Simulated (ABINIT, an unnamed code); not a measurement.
## CuI (Marshite): G0W0 with ABINIT, start to end

How does a plane-wave GW calculation on CuI (Marshite) run from the first input to the gap?

Calculated with ABINIT 10.8.3; PBE and many-body steps on it, plane waves.

Most raw output is cut from this account.

The database entry behind the starting cell differs from later determinations by our own check (about 0.15 % long (mineral sample)), so it need not match the best structure at ambient conditions.

In doubt: a PseudoDojo file used here is known to give poor structures and forces, which bears on pressures, cells, forces and phonons.

### 1. Starting point

It takes space group F-43m (No. 216, cubic). Conventional cell: a = 6.063 Å, b = 6.063 Å, c = 6.063 Å, α = 90.00°, β = 90.00°, γ = 90.00°. Nearest to Cu lie 4 I at 2.63 Å. Nearest to I lie 4 Cu at 2.63 Å. Farther neighbours and most contacts between anions are not listed.

The cell and positions come from the Crystallography Open Database and are kept as given unless a step says otherwise. Spin-orbit coupling is left out unless a step names it.

### 2. Ground state

This step: ABINIT 10.8.3; DFT, PBE, plane waves, norm-conserving pseudopotentials.

The ground-state density comes first.

run.abi

```
acell 3*1.0 Angstrom
rprim 
  0.000000000000 3.031500000000 3.031500000000
  3.031500000000 -0.000000000000 3.031500000000
  3.031500000000 3.031500000000 0.000000000000
ntypat 2
znucl 29 53
natom 2
typat 1 2
xred 
  0.250000000000 0.250000000000 0.250000000000
  0.000000000000 0.000000000000 0.000000000000
pp_dirpath "pseudos"
pseudos "Cu.upf, I.upf"
ecut 42
ngkpt 6 6 6
nshiftk 1
shiftk 0 0 0
kptopt 1
chksymbreak 0
nband 18
occopt 1
tolvrs 1e-10
nstep 60
prtwf 0
optforces 0
optstress 0
indata_prefix "in"
outdata_prefix "out"
tmpdata_prefix "tmp"
```

Launch:

```bash
OMP_NUM_THREADS=1 mpirun -n 4 abinit run.abi > log
```

It took 19 s on 4 MPI ranks of Arm Neoverse V1, shared host; peak memory 0.35 GiB.

Numbers from this step:

```yaml
total_energy: -5511.8747 eV
gap: 1.093 eV
k_of_the_valence_top: 0, 0, 0
k_of_the_conduction_bottom: 0, 0, 0
least_direct_gap: 1.093 eV
```

The gap is direct, at Γ.

### 3. Bands along the symmetry lines

Levels along a band path, at the cheap level, show where the edges lie and whether the meshes to come will hold them.

run.abi

```
acell 3*1.0 Angstrom
rprim 
  0.000000000000 3.031500000000 3.031500000000
  3.031500000000 -0.000000000000 3.031500000000
  3.031500000000 3.031500000000 0.000000000000
ntypat 2
znucl 29 53
natom 2
typat 1 2
xred 
  0.250000000000 0.250000000000 0.250000000000
  0.000000000000 0.000000000000 0.000000000000
pp_dirpath "pseudos"
pseudos "Cu.upf, I.upf"
ecut 42
iscf -2
irdden 1
kptopt 0
nkpt 50
kpt 
  0.00000000 0.00000000 0.00000000
  -0.06250000 -0.06250000 0.00000000
  -0.12500000 -0.12500000 0.00000000
  -0.18750000 -0.18750000 0.00000000
  -0.25000000 -0.25000000 0.00000000
  -0.31250000 -0.31250000 0.00000000
  -0.37500000 -0.37500000 0.00000000
  -0.43750000 -0.43750000 0.00000000
  -0.50000000 -0.50000000 0.00000000
  -0.48437500 -0.48437500 0.03125000
  -0.46875000 -0.46875000 0.06250000
  -0.45312500 -0.45312500 0.09375000
  -0.43750000 -0.43750000 0.12500000
  -0.42187500 -0.42187500 0.15625000
  -0.40625000 -0.40625000 0.18750000
  -0.39062500 -0.39062500 0.21875000
  -0.37500000 -0.37500000 0.25000000
  -0.37500000 0.00000000 0.37500000
  -0.32812500 0.00000000 0.32812500
  -0.28125000 0.00000000 0.28125000
  -0.23437500 0.00000000 0.23437500
  -0.18750000 0.00000000 0.18750000
  -0.14062500 0.00000000 0.14062500
  -0.09375000 0.00000000 0.09375000
  -0.04687500 0.00000000 0.04687500
  0.00000000 0.00000000 0.00000000
  0.00000000 0.00000000 0.06250000
  0.00000000 0.00000000 0.12500000
  0.00000000 0.00000000 0.18750000
  0.00000000 0.00000000 0.25000000
  0.00000000 0.00000000 0.31250000
  0.00000000 0.00000000 0.37500000
  0.00000000 0.00000000 0.43750000
  -0.00000000 0.00000000 0.50000000
  -0.06250000 -0.03125000 0.46875000
  -0.12500000 -0.06250000 0.43750000
  -0.18750000 -0.09375000 0.40625000
  -0.25000000 -0.12500000 0.37500000
  -0.31250000 -0.15625000 0.34375000
  -0.37500000 -0.18750000 0.31250000
  -0.43750000 -0.21875000 0.28125000
  -0.50000000 -0.25000000 0.25000000
  -0.50000000 -0.28125000 0.21875000
  -0.50000000 -0.31250000 0.18750000
  -0.50000000 -0.34375000 0.15625000
  -0.50000000 -0.37500000 0.12500000
  -0.50000000 -0.40625000 0.09375000
  -0.50000000 -0.43750000 0.06250000
  -0.50000000 -0.46875000 0.03125000
  -0.50000000 -0.50000000 0.00000000
istwfk *1
nband 20
nbdbuf 2
tolwfr 1e-08
nstep 40
prtwf 0
prtvol 0
indata_prefix "in"
outdata_prefix "out"
tmpdata_prefix "tmp"
```

Wall time 21 s (4 MPI ranks); peak memory 0.34 GiB; 82 s of CPU time.

Numbers from this step:

| Quantity | Value |
| --- | --- |
| gap | 1.093 eV |
| k of the valence top | 0, 0, 0 |
| k of the conduction bottom | 0, 0, 0 |
| least direct gap | 1.093 eV |

The gap is 1.093 eV, as in the run before at this level.

Electronic bands along the path, in eV, zero at the top of the highest filled band:

```tsv
point	band 10	band 11	band 12	band 13	band 14	band 15	band 16	band 17
Γ	-1.84	0.00	0.00	0.00	1.09	4.86	4.86	4.86
halfway	-1.79	-1.08	-0.87	-0.87	3.18	3.37	6.79	6.79
X	-1.78	-1.74	-1.48	-1.48	2.69	2.87	9.17	9.81
halfway	-1.79	-1.76	-1.47	-1.41	2.85	3.36	8.41	9.02
U	-1.81	-1.69	-1.49	-1.23	3.07	4.59	7.54	7.87
jump to K	-1.81	-1.69	-1.49	-1.23	3.07	4.59	7.54	7.87
halfway	-1.81	-1.32	-1.06	-0.39	3.07	4.97	5.56	5.64
Γ	-1.84	0.00	0.00	0.00	1.09	4.86	4.86	4.86
halfway	-1.84	-1.26	-0.37	-0.37	2.23	5.42	5.42	5.45
L	-1.80	-1.76	-0.71	-0.71	2.12	5.40	5.40	7.41
halfway	-1.82	-1.70	-1.29	-0.99	3.46	4.66	6.20	7.41
W	-1.89	-1.75	-1.58	-1.24	4.46	4.63	6.03	6.38
halfway	-1.86	-1.75	-1.53	-1.33	3.37	3.48	7.79	7.93
X	-1.78	-1.74	-1.48	-1.48	2.69	2.87	9.17	9.81
```

### 4. Empty states on the mesh, 4×4×4 mesh, 239 bands

The sums over transitions need many empty states on a uniform mesh; this step solves for them.

run.abi

```
acell 3*1.0 Angstrom
rprim 
  0.000000000000 3.031500000000 3.031500000000
  3.031500000000 -0.000000000000 3.031500000000
  3.031500000000 3.031500000000 0.000000000000
ntypat 2
znucl 29 53
natom 2
typat 1 2
xred 
  0.250000000000 0.250000000000 0.250000000000
  0.000000000000 0.000000000000 0.000000000000
pp_dirpath "pseudos"
pseudos "Cu.upf, I.upf"
ecut 42
ngkpt 4 4 4
nshiftk 1
shiftk 0 0 0
kptopt 1
chksymbreak 0
irdden 1
istwfk *1
nband 239
prtvol 0
optdriver 6
gwr_task "HDIAGO"
paral_kgb 0
occopt 1
indata_prefix "in"
outdata_prefix "out"
tmpdata_prefix "tmp"
```

Run time: 2.6 min. Hardware: 4 MPI ranks; peak memory 5.4 GiB.

Numbers from this step:

```
gap                                                           : 1.093 eV
k of the valence top                                          : 0, 0, 0
k of the conduction bottom                                    : 0, 0, 0
least direct gap                                              : 1.093 eV
k points computed                                             : 8
lowest point of the top converged band, above the valence top : 133.6907 eV
```

On this mesh the gap is 1.093 eV.

### 5. Screening, 4×4×4 mesh, 231 bands, screening to 209.5 eV

The RPA dielectric matrix is built and inverted for each q.

This step: RPA screening on PBE, plane waves, norm-conserving pseudopotentials.

Edit run.abi of step 4 so:

```diff
@@ -20,10 +20,11 @@
 chksymbreak 0
-irdden 1
 istwfk *1
-nband 239
-prtvol 0
-optdriver 6
-gwr_task "HDIAGO"
-paral_kgb 0
 occopt 1
+irdwfk 1
+optdriver 3
+nband 231
+ecuteps 7.7
+inclvkb 2
+awtr 1
+symchi 1
 indata_prefix "in"
```

It took 2.6 min on 4 MPI ranks; peak memory 2.1 GiB.

Numbers from this step:

| Property | Result |
| --- | --- |
| ε∞ with local fields, on this mesh, along the program's q direction | 10.22 |
| the same without local fields | 10.90 |
| plasma frequency | 25.37 eV |
| plane waves in the screening matrix | 387 |

Local fields lower ε∞ by 6 %.

### 6. Self-energy, 4×4×4 mesh, 231 bands, screening to 209.5 eV

The self-energy is evaluated for the states that the input lists, and the levels follow from it, in one-shot runs by the linearised quasiparticle equation.

This step: G0W0 on PBE, plane waves, norm-conserving pseudopotentials.

Edit run.abi of step 5 so:

```diff
@@ -23,8 +23,15 @@
 irdwfk 1
-optdriver 3
+optdriver 4
 nband 231
+gwcalctyp 0
+ecutsigx 42
+symsigma 1
+nkptgw 1
+kptgw 
+  0.0000000000 0.0000000000 0.0000000000
+bdgw 
+  11 17
 ecuteps 7.7
-inclvkb 2
-awtr 1
-symchi 1
+irdscr 1
+ppmodel 1
 indata_prefix "in"
```

Wall time 27 s (4 MPI ranks); peak memory 2.1 GiB.

This step gave:

* G0W0 gap on the points computed: 1.573 eV
* starting gap on the mesh: 1.093 eV
* k of the valence top: 0, 0, 0
* k of the conduction bottom: 0, 0, 0
* Z at the valence top: 0.745
* Z at the conduction bottom: 0.81
* least direct G0W0 gap on the computed points: 1.573 eV

The gap on the mesh goes from 1.09 eV to 1.57 eV, a correction of +0.48 eV.

Limits: finite bands, cutoff and mesh; d shell near the gap, gap tends to lie low; no spin-orbit coupling. v1 is the top filled band, c1 the lowest empty one. Levels before and after the correction, in eV, zero at the valence-band top of each column:

```tsv
	conduction bottom	valence top
Kohn-Sham	1.09	0.00
G0W0	1.57	0.00
```

```tsv
	level	energy (eV)
Kohn-Sham	Γ v3-v1	0.000
Kohn-Sham	Γ c1	1.093
Kohn-Sham	Γ c2-c4	4.859
G0W0	Γ v3-v1	0.000
G0W0	Γ c1	1.573
G0W0	Γ c2-c4	5.351
```

### 7. Where the time went

Times are wall times on 4 MPI ranks of Arm Neoverse V1, shared host, good to a factor of about two.

```tsv
step	time	share	memory (GiB)
ground state	19 s	5 %	0.35
bands along the symmetry lines	21 s	5 %	0.34
empty states on the mesh	2.6 min	41 %	5.4
screening	2.6 min	41 %	2.1
self-energy	27 s	7 %	2.1
```

### 8. What came out

* PBE gap: 1.09 eV, direct
* G0W0 gap on the mesh: 1.57 eV
* GW settings: 4×4×4 mesh, 231 bands, screening to 209.5 eV, Godby-Needs plasmon pole
* known limits: not at the basis limit; d shell near the gap, gap tends to lie low; no spin-orbit coupling

**Reading.** G0W0 moves the gap on the mesh from 1.09 eV to 1.57 eV (+0.48 eV), with Z of 0.74 and 0.81 at the edges. Local fields lower the RPA ε∞ on this mesh from 10.90 to 10.22. Only 1 of the mesh's irreducible points was corrected, so a valley elsewhere could overtake. Bands and cutoff are finite, so the gap is not at the basis limit. The miss can reach some tenths of an eV and take either sign; the mesh is an error of its own. In the G0W0 run levels were corrected at 1 k point alone, so a gap called «on the mesh» is the least over those, and an edge elsewhere would be missed. A d shell, filled or nearly so, lies near the gap. One-shot GW converges very slowly in bands there, not always from below, and on a semilocal start the gap tends to come out low; starts rich in exact exchange can overshoot instead. The many-body steps are scalar-relativistic: spin-orbit coupling is not in them.

[Paths, hosts, dates, memory and timing lines, banners, echoed tables and standing remarks are left out of the program output.]

[Logs are printed without paths, hosts, clocks, repeated set-up lines and the standing remarks that a program may print on its own settings, such as how far it seeks lower states.]

[Runs of the session that timed out or met a known fault of the program may be left out.]

[Hosts, paths, dates, database ids (printed as entryN), source tags and the programs' standing remarks are cut or masked in the printed files.]

[G0W0 gaps are taken among the corrected bands and points alone; a level outside them can change the order at an edge.]

[Where the unnamed code stands beside ABINIT at settings called matched, ABINIT's density can come from a denser mesh and the files from another edition; pairs whose starting gaps differed by over 0.03 eV were left out, so agreement reads better than it is.]
